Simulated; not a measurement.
# H_i (antibonding, by C) (+1) in a 54-atom cell of SiC (F-43m), part 2 of 2

Aim: the structure, spin and electronic states of H_i (antibonding, by C) in SiC (F-43m) with charge +1. The model is a cell of 54 host atoms with 1 H put in.

Plane-wave PAW DFT, r2SCAN; relaxation and single points of a defect supercell at fixed charge in a uniform background.

So far: The starting structure; Geometry, r2SCAN.

### 3. Single point

Level of this step: plane-wave PAW DFT, r2SCAN; single point of a charged defect supercell on the structure relaxed with r2SCAN.

This run also reports how far each state near the gap is spread.

qp1.point/input.yaml

```yaml
crystal:
  checkpoint: "../qp1.relax.run"
  host: checkpoint
total_charge: 1
basis:
  ecutwfc: 500
  xc_grid: 2
hamiltonian:
  xc: r2scan
kpoints:
  mp_grid: { grid: [2, 2, 2], shift: [0.5, 0.5, 0.5] }
scf:
  occupations: { method: fixed }
  max_iter: 100
output:
  forces: true
  eigenvalues: true
  charged_corrections:
    epsilon: 7.01
    static_epsilon: 10.34
    defect_position: [0.465256, 0.465256, 0.2709]
  eigenstates: { localisation: true }
  populations: true
  band_densities: [{ bands: [v1, v1] }, { bands: [c1, c1] }]
  write_density: true
  write_potential: true
  volumetric_format: npy
checkpoint:
  read: "../qp1.relax.run"
  write: "../qp1.point.run"
  compress: false
  write_wavefunctions: false
  write_every: 100000
```

On the command line:

```sh
dft run input.yaml --threads 4 --pin off --max-ram 7536MiB --backend cpu --events-out ev --progress --plain --runs-dir out
```

Numbers of over 12 decimals in the logs are rounded to 6 here.

The log of the run:

```text
[...]
crystal.checkpoint: the structure is that of <dir>, a `relax` run, at its step 15: its result, under r2scan at a charge of 1 e; 55 atoms read, 0 with a starting moment; crystal.structure_sha256 for this input is
[...]
Crystal: 55 atoms, lattice volume = 558.130 Å³
Basis set: ecut = 500 eV, 14163 PW (Γ), exchange–correlation on 144×144×144 points (8 copies of the dense FFT grid, shifted against one another)
Bands: 163, of which v1, the nominal top of the filled ones, is band 108 counted from 1 (107 counted from 0)
Symmetry: 1 space group operations
[...]
k-points: 4 of 8 (time reversal used)
[...]
SCF iter   1: F=—  HF=-24090.530086 eV  |F-HF|=—  |Δ(HF+E_count)|=         —  Δρ=1.32e-6  dr2=7.11e-9  dr2_τ=2.60e-10  ethr=1.04e-11  ⟨swp⟩=3.0  Hψ=1526  notcnv=0
[...]
SCF iter   2: F=-24090.530086 eV  HF=-24090.530086 eV  |F-HF|=2.34e-9  |Δ(HF+E_count)|=   3.86e-9  Δρ=8.29e-7  dr2=2.89e-9  dr2_τ=6.53e-11  ethr=3.29e-12  ⟨swp⟩=7.0  Hψ=2919  notcnv=0
SCF 1 converged in 2 iterations: F = -24090.530086 eV  dr2 = 2.89e-9
[...]
SCF converged after 2 iterations
Free energy (F): -24090.530086 eV
[...]
Internal energy: -24090.530086 eV  (E = F + TS)
E sigma→0 (E₀):  -24090.530086 eV
Fermi energy:    9.292532 eV
[...]
--- Forces (eV/Å), atoms counted from 1 ---
  atom   1  Si    -0.00051801    -0.00059910    -0.00002299
  atom   2  C      0.00023200     0.00042361     0.00005719
  [... 23 atoms left out ...]
  atom  26  C     -0.00076868    -0.00088064    -0.00131662
  atom  27  Si     0.00094248     0.00061832     0.00120762
  atom  28  C      0.00194436    -0.00034778     0.00130888
  [... 3 atoms left out ...]
  atom  32  C     -0.00073578     0.00057243    -0.00107779
  atom  33  Si     0.00109456     0.00265631     0.00054315
  [... 9 atoms left out ...]
  atom  43  Si    -0.00037539     0.00016723     0.00050412
  atom  44  C     -0.00033218     0.00002578     0.00001253
  atom  45  Si     0.00282461    -0.00003341     0.00058887
  [... 3 atoms left out ...]
  atom  49  Si     0.00006249    -0.00016795     0.00023254
  [... 5 atoms left out ...]
  atom  55  H     -0.00083059    -0.00012748    -0.00375742
  max |Σ_I F_I| component: 2.52e-3 eV/Å
--- Charged-cell corrections in eV (Makov–Payne, q = +1.000 e, ε = 7.010 of the electrons, 10.340 with the ions) ---
[...]
E_corr1          = +0.360301  (monopole, q²α_M/2εL)
  F Makov-Payne    = n/a  (the rows are of the electrons' constant alone; dft place-levels tells what screens the charge)
[...]
--- Band table (eV) ---
[...]
[... further k-points left out ...]
--- Löwdin populations: 55 sites ---
  site symbol       q [e]
     0     Si      2.8837
     1      C      5.0127
  [... 23 atoms left out ...]
    25      C      5.0123
    26     Si      2.8445
    27      C      4.9707
  [... 3 atoms left out ...]
    31      C      5.0143
    32     Si      2.8604
  [... 9 atoms left out ...]
    42     Si      2.8943
    43      C      5.0146
    44     Si      2.8703
  [... 3 atoms left out ...]
    48     Si      2.8924
  [... 5 atoms left out ...]
    54      H      0.7214
  spilling = 0.010243 (of n_electrons = 216.000000)
--- Band densities, each state counted as filled ---
  window                                       electrons  max residual (eV)  cut levels
  bands: [v1, v1]                               2.000000             2.1e-9           0
  bands: [c1, c1]                               2.000000             2.2e-5           0
```

Run time: 19 s. Hardware: 4 threads of Intel Xeon Platinum 8375C at 2.90GHz (Ice Lake), shared host; peak memory 2.4 GiB.

From eigenstates.tsv, first k-point; energies on the run's zero. The participation number counts the atoms that a state is spread over, of 55; bands count from 0.

```tsv
spin	band	energy (eV)	occupation	participation	largest share on	share
both	102	8.558	2.00	38.1	C40	0.04
both	103	8.657	2.00	39.8	C2	0.04
both	104	8.743	2.00	41.7	C6	0.04
both	105	8.758	2.00	42.6	C2	0.04
both	106	9.273	2.00	38.7	C42	0.04
both	107	9.293	2.00	39.7	C50	0.04
both	108	12.164	0.00	48.5	Si27	0.04
both	109	12.259	0.00	50.2	Si29	0.04
both	110	12.277	0.00	51.0	Si29	0.03
both	111	12.870	0.00	42.6	Si29	0.06
both	112	12.979	0.00	51.9	Si29	0.03
```

Under r2SCAN at the first k-point of a 2×2×2 shifted mesh, the highest filled state is spread over 40 of 55 atoms, and the lowest empty one, 2.87 eV above it, is spread over 48 of 55 atoms.

Valence electrons by atom (Löwdin), nearest atoms first, with the excess over far atoms of the same element, which can also hold differences between inequivalent host sites (the log counts sites from 0):

```tsv
atom	distance from the centre (Å)	electrons	excess
H55	0.22	0.721	-
C28	1.05	4.971	-0.042
Si45	1.93	2.870	-0.012
Si33	1.95	2.860	-0.022
Si27	1.98	2.845	-0.038
C44	2.27	5.015	0.002
C26	2.27	5.012	0.000
C32	2.28	5.014	0.002
```

Smooth density of the highest filled band in the ac plane at fractional y = 0.465, through the centre, with atoms of C and H within 0.45 Å of it.

Values in units of 1e-2 Å⁻³, 13 rows by 16 columns, each cell a mean:
```
0.1 0.3 0.4 0.2 0.1 0.1 0.1 0.2 0.2 0.1 0.0 0.1 0.3 0.3 0.1 0.0
0.2 0.0 0.0 0.0 0.1 0.3 0.1 0.0 0.0 0.1 0.3 0.2 0.0 0.0 0.0 0.2
1.5 0.4 0.0 0.0 0.3 1.5 1.0 0.0 0.0 0.1 1.1 1.6 0.2 0.0 0.0 0.5
1.8 2.2 0.4 0.1 0.1 1.3 2.6 0.8 0.2 0.1 0.6 2.7 1.5 0.3 0.1 0.2
0.2 0.6 0.5 0.2 0.1 0.1 0.4 0.6 0.3 0.1 0.1 0.3 0.7 0.4 0.1 0.0
0.1 0.0 0.1 0.1 0.0 0.1 0.0 0.0 0.1 0.1 0.1 0.1 0.0 0.1 0.0 0.1
0.7 0.1 0.0 0.0 0.1 0.5 0.2 0.0 0.0 0.1 0.7 0.7 0.1 0.0 0.0 0.4
1.8 1.5 0.3 0.0 0.1 0.9 1.5 0.3 0.0 0.1 0.8 2.6 1.0 0.2 0.0 0.3
0.4 1.2 0.8 0.2 0.0 0.1 0.5 0.5 0.2 0.0 0.2 0.8 1.3 0.6 0.1 0.1
0.1 0.1 0.2 0.1 0.1 0.1 0.1 0.2 0.1 0.0 0.1 0.1 0.1 0.2 0.1 0.1
0.6 0.1 0.0 0.0 0.3 0.6 0.2 0.0 0.0 0.1 0.5 0.4 0.0 0.0 0.1 0.4
2.8 1.2 0.1 0.0 0.3 1.9 1.8 0.2 0.0 0.1 1.1 2.6 0.5 0.1 0.1 0.7
1.4 2.3 0.8 0.2 0.1 0.6 1.6 0.9 0.3 0.1 0.3 1.7 1.6 0.5 0.1 0.2
```
Columns run along a (9.2 Å), rows up along c (9.2 Å). Atoms in or near the plane, at fractional coordinates: C at (0.08, 0.08), C at (0.08, 0.42), C at (0.08, 0.75), C at (0.42, 0.08), C at (0.42, 0.41), C at (0.42, 0.75), C at (0.75, 0.08), C at (0.75, 0.42), C at (0.75, 0.75), H at (0.44, 0.27).

Smooth density of the lowest empty band in the ac plane at fractional y = 0.465, through the centre, with atoms of C and H within 0.45 Å of it.

Values in units of 1e-2 Å⁻³, 13 rows by 16 columns, each cell a mean:
```
0.6 0.1 0.1 0.4 0.7 0.6 0.2 0.1 0.4 1.0 0.9 0.3 0.1 0.2 0.7 1.1
0.5 0.1 0.0 0.1 0.3 0.4 0.2 0.0 0.1 0.3 0.5 0.3 0.0 0.0 0.2 0.5
0.4 0.3 0.1 0.0 0.1 0.4 0.5 0.1 0.0 0.0 0.1 0.3 0.2 0.0 0.0 0.1
0.3 0.4 0.3 0.2 0.2 0.3 0.5 0.4 0.2 0.2 0.2 0.4 0.5 0.2 0.2 0.2
0.4 0.1 0.2 0.4 0.6 0.4 0.2 0.1 0.4 0.7 0.6 0.2 0.1 0.2 0.5 0.7
0.6 0.1 0.0 0.2 0.4 0.4 0.1 0.0 0.1 0.5 0.7 0.3 0.0 0.1 0.3 0.7
0.5 0.2 0.0 0.0 0.1 0.3 0.3 0.1 0.0 0.1 0.3 0.4 0.1 0.0 0.0 0.2
0.5 0.5 0.2 0.1 0.1 0.4 0.9 0.5 0.1 0.1 0.1 0.3 0.5 0.2 0.2 0.2
0.5 0.4 0.3 0.4 0.5 0.3 0.6 0.6 0.3 0.4 0.4 0.3 0.4 0.4 0.6 0.7
0.5 0.1 0.1 0.2 0.5 0.5 0.3 0.2 0.1 0.4 0.5 0.2 0.0 0.1 0.4 0.7
0.4 0.1 0.0 0.0 0.2 0.4 0.3 0.1 0.0 0.1 0.3 0.3 0.1 0.0 0.1 0.3
0.3 0.4 0.1 0.0 0.1 0.3 0.4 0.2 0.1 0.1 0.1 0.4 0.3 0.1 0.1 0.1
0.4 0.4 0.4 0.4 0.4 0.4 0.4 0.4 0.6 0.7 0.4 0.3 0.4 0.4 0.5 0.5
```
Columns run along a (9.2 Å), rows up along c (9.2 Å). Atoms in or near the plane, at fractional coordinates: C at (0.08, 0.08), C at (0.08, 0.42), C at (0.08, 0.75), C at (0.42, 0.08), C at (0.42, 0.41), C at (0.42, 0.75), C at (0.75, 0.08), C at (0.75, 0.42), C at (0.75, 0.75), H at (0.44, 0.27).

Electrostatic potential energy in the ac plane at fractional y = 0.465, through the centre, with atoms of C and H within 0.45 Å of it. With pseudopotentials it is smooth inside the atoms' cores, unlike the true potential.

Values in eV, 13 rows by 16 columns, each cell a mean:
```
  7  10  10   9   4   5  10  10  10   6   4   9  10  11   8   3
  8  11  13  12  10   8  10  13  13  11   8   9  12  13  12   9
 -5  -1  12  13  11   1  -5   9  13  12   5  -9   5  13  13  10
-10 -28   1  10   9   0 -27  -9  10   9   7 -19 -20   8  10   9
  7   4   7   8   4   6   5   4   9   5   5   7   5   9   7   4
  8  11  13  11   7   6  10  12  12   9   6   9  12  13  11   7
  2   7  13  13  11   6   5  11  13  12   8   2  10  13  13  10
-16 -24   5  11  11  -3 -28  -7  11  11   6 -24 -17   9  11   9
  6  -6   4   8   6   6 -12 -12   7   7   7   3  -6   7   7   6
  7  11  12  10   6   6  -4 -21   6   8   5   8  11  12   9   4
  8  11  13  13  11   8   8   8  10  11   9   8  12  13  13  10
-13 -13   9  12  11  -4 -19   3  11  11   5 -19  -5  11  12  10
 -1 -20   1   9   8   5 -15  -7   9   8   8  -8 -16   7   8   8
```
Columns run along a (9.2 Å; values clipped at the 3rd and 97th percentile), rows up along c (9.2 Å). Atoms in or near the plane, at fractional coordinates: C at (0.08, 0.08), C at (0.08, 0.42), C at (0.08, 0.75), C at (0.42, 0.08), C at (0.42, 0.41), C at (0.42, 0.75), C at (0.75, 0.08), C at (0.75, 0.42), C at (0.75, 0.75), H at (0.44, 0.27).

### 4. A variation

A result that moves with a numerical setting isn't converged in it, so settings are changed against the first run's last step.

qp1.try0/input.yaml

```yaml
crystal:
  lattice:
    - [0.0, 6.53484224, 6.53484224]
    - [6.53484224, 0.0, 6.53484224]
    - [6.53484224, 6.53484224, 0.0]
  atoms:
    - { symbol: Si, position: [-0.00040484, -5.715e-05, 0.00052628] }
    - { symbol: C, position: [0.08332171, 0.08379461, 0.08299934] }
[... 23 atom lines left out ...]
    - { symbol: C, position: [0.41549078, 0.41567614, 0.08476988] }
    - { symbol: Si, position: [0.32494633, 0.32316441, 0.3343017] }
    - { symbol: C, position: [0.421885, 0.42044563, 0.40984278] }
    - { symbol: Si, position: [0.3301919, 0.33259578, 0.66931395] }
[... 1 atom line left out ...]
    - { symbol: Si, position: [0.33132012, 0.6677186, 0.00065244] }
    - { symbol: C, position: [0.41593471, 0.75081916, 0.08448198] }
    - { symbol: Si, position: [0.32850132, 0.68017885, 0.33403294] }
[... 9 atom lines left out ...]
    - { symbol: Si, position: [0.66726988, 0.33176491, 0.00066592] }
    - { symbol: C, position: [0.75013401, 0.41657546, 0.08400399] }
    - { symbol: Si, position: [0.67780052, 0.32916764, 0.33317648] }
[... 3 atom lines left out ...]
    - { symbol: Si, position: [0.66709747, 0.6674806, 0.00054992] }
[... 5 atom lines left out ...]
    - { symbol: H, position: [0.44304596, 0.46617601, 0.26670461] }
  host:
    repeats: [3, 3, 3]
    atoms:
      - { symbol: Si, position: [0.0, 0.0, 0.0] }
      - { symbol: C, position: [0.25, 0.25, 0.25] }
total_charge: 1
basis:
  ecutwfc: 500
  xc_grid: 2
hamiltonian:
  xc: r2scan
kpoints:
  mp_grid: { grid: [1, 1, 1], shift: [0.5, 0.5, 0.5] }
scf:
  occupations: { method: fixed }
  eigensolver: { kind: davidson }
  max_iter: 100
output:
  forces: true
  eigenvalues: true
  charged_corrections:
    epsilon: 7.01
    static_epsilon: 10.34
    defect_position: [0.465256, 0.465256, 0.2709]
```

The log of the run:

```text
[...]
davidson cushion auto → on  (no smearing: the cushion is to keep the highest requested band from converging to the state above it; pin scf.eigensolver.cushion to override)
Crystal: 55 atoms, lattice volume = 558.130 Å³
Basis set: ecut = 500 eV, 14163 PW (Γ), exchange–correlation on 144×144×144 points (8 copies of the dense FFT grid, shifted against one another)
Bands: 163, of which v1, the nominal top of the filled ones, is band 108 counted from 1 (107 counted from 0)
Symmetry: 1 space group operations
[...]
k-points: 1
[...]
SCF iter   1: F=—  HF=-24089.241026 eV  |F-HF|=—  |Δ(HF+E_count)|=         —  Δρ=1.04e-2  dr2=4.67e-1  dr2_τ=5.41e0  ethr=1.77e-3  ⟨swp⟩=9.0  Hψ=913  notcnv=0
[...]
SCF iter   3: F=—  HF=-24090.427288 eV  |F-HF|=—  |Δ(HF+E_count)|=   1.06e-2  Δρ=9.49e-4  dr2=4.65e-3  dr2_τ=2.93e-4  ethr=1.47e-6  ⟨swp⟩=6.0  Hψ=728  notcnv=0  defer=5
automatic band count: iteration 3 solves 120 bands in place of 163: the levels show a gap, and the empty bands left out lie too high to hold charge; the band table lists the bands solved (type scf.n_extra_bands for more)
eigensolver tolerance schedule calibrated: the retry pair's looser diagonalisation under-reported the residual by θ = 0.31 (0.18/decade); [...]
SCF iter   4: F=—  HF=-24090.427733 eV  |F-HF|=—  |Δ(HF+E_count)|=   4.46e-4  Δρ=3.00e-4  dr2=4.37e-4  dr2_τ=5.36e-5  ethr=6.36e-7  ⟨swp⟩=6.0  Hψ=398  notcnv=0
[...]
SCF iter   8: F=-24090.427636 eV  HF=-24090.427636 eV  |F-HF|=2.43e-9  |Δ(HF+E_count)|=   1.08e-7  Δρ=1.30e-6  dr2=8.51e-9  dr2_τ=1.11e-9  ethr=3.91e-11  ⟨swp⟩=4.0  Hψ=410  notcnv=0
SCF 1 converged in 8 iterations: F = -24090.427636 eV  dr2 = 8.51e-9
  Residual-converged pass: ⟨swp⟩=3.0  Hψ=253  notcnv=0  max |occ|·‖R‖ = 6.4e-6 eV (tolerance 6.7e-6 eV)  dr2=8.57e-9  dr2_τ=1.12e-9  dr2_onsite=2.23e-10  max |Δocc| = 0.0e0
[...]
SCF converged after 8 iterations
Free energy (F): -24090.427636 eV
[...]
Internal energy: -24090.427636 eV  (E = F + TS)
E sigma→0 (E₀):  -24090.427636 eV
Fermi energy:    9.067575 eV
[...]
--- Forces (eV/Å), atoms counted from 1 ---
  atom   1  Si    -0.09007849    -0.08916249    -0.10368095
  atom   2  C      0.09095187     0.09107278     0.09677530
  [... 23 atoms left out ...]
  atom  26  C      0.10296018     0.09409975     0.14742449
  atom  27  Si    -0.05348433    -0.06171255    -0.07184911
  atom  28  C      0.04560083     0.06982804    -0.10867462
  [... 3 atoms left out ...]
  atom  32  C      0.15044728     0.05765324     0.08716170
  atom  33  Si    -0.05139709    -0.12692203    -0.04077425
  [... 9 atoms left out ...]
  atom  43  Si    -0.09009663    -0.08315927    -0.09131098
  atom  44  C      0.05565495     0.13987638     0.07849208
  atom  45  Si    -0.11143941    -0.07123758    -0.07296352
  [... 3 atoms left out ...]
  atom  49  Si    -0.09413977    -0.10234317    -0.08851022
  [... 5 atoms left out ...]
  atom  55  H     -0.07437473    -0.04689503    -0.07926114
  max |Σ_I F_I| component: 4.86e-3 eV/Å
[...]
E_corr1          = +0.360301  (monopole, q²α_M/2εL)
[...]
--- Band table (eV) ---
[...]
```

It took 9.6 s on 4 threads; peak memory 1.4 GiB.

The run converged with other settings, drawn as a test and not checked for convergence; the results below rest on the first set.

What was changed: scf.eigensolver.kind = "davidson" and kpoints.mp_grid.grid = [1, 1, 1] (was [2, 2, 2]).

Its energy stands 0.102 eV above that of the sound run.

From the caveats of place-levels on the r2SCAN run of this state at a 2×2×2 shifted mesh, each cut to its opening words:

- charge +1: it parts from the run at its places by a charge that spreads by about 3.1 Å along one vector (1.3 Å or more is wide), by its potential at epsilon 7.01, taken [...]

### 5. Results

* charge: +1
* total moment: none, the run has no spin polarisation
* energy gained in the first finished relaxation of this state as set up: 2.39 eV, from the start as set up
* largest displacement from the places given at the start: 0.22 Å
* neighbours of H55: C 1.11, Si 1.81, Si 1.97, C 2.11, Si 2.12, C 2.27 Å
* highest filled state at the first k-point: spread over 40 of 55 atoms
* lowest empty state at the first k-point: 2.87 eV above it, spread over 48 of 55 atoms

At charge +1 the cell relaxes by 2.39 eV from its start (a figure that depends in part on that start) in its first finished relaxation; after the last one (r2SCAN) atoms stand up to 0.22 Å from the places given at the start; at the first k-point the highest filled state is spread over 40 of 55 atoms and the lowest empty one lies 2.87 eV above it. place-levels (r2SCAN) holds charge +1 at 0 μB, and puts (+1/0) at 1.80 eV (with band filling) (no change of the lowest state) above the valence top, with a gap of 1.71 eV. The energy fell by 2.389 eV from the randomly displaced start; against the sites as typed, H55 ends farthest off, by 0.22 Å, once the mean shift is taken out. Against a neutral run at the same places, place-levels reads the difference in charge as wide (3.05 Å where it is widest against the cell, wide from 1.31 Å); the carrier so read can be that of either run. Limits: r2SCAN makes the gap too small and tends to spread out bound carriers.

[Logs are printed without paths, hosts, clocks, repeated set-up lines and the standing remarks that a program may print on its own settings, such as how far it seeks lower states.]

[Hosts, paths, dates, database ids (printed as entryN), source tags and the programs' standing remarks are cut or masked in the printed files.]

[A defect's name tells the site on which it was built; relaxed atoms can leave that site.]

[For some hosts the program warned that the k-mesh of the response run may be too coarse for force constants and the static dielectric constant; such warnings are not shown here.]
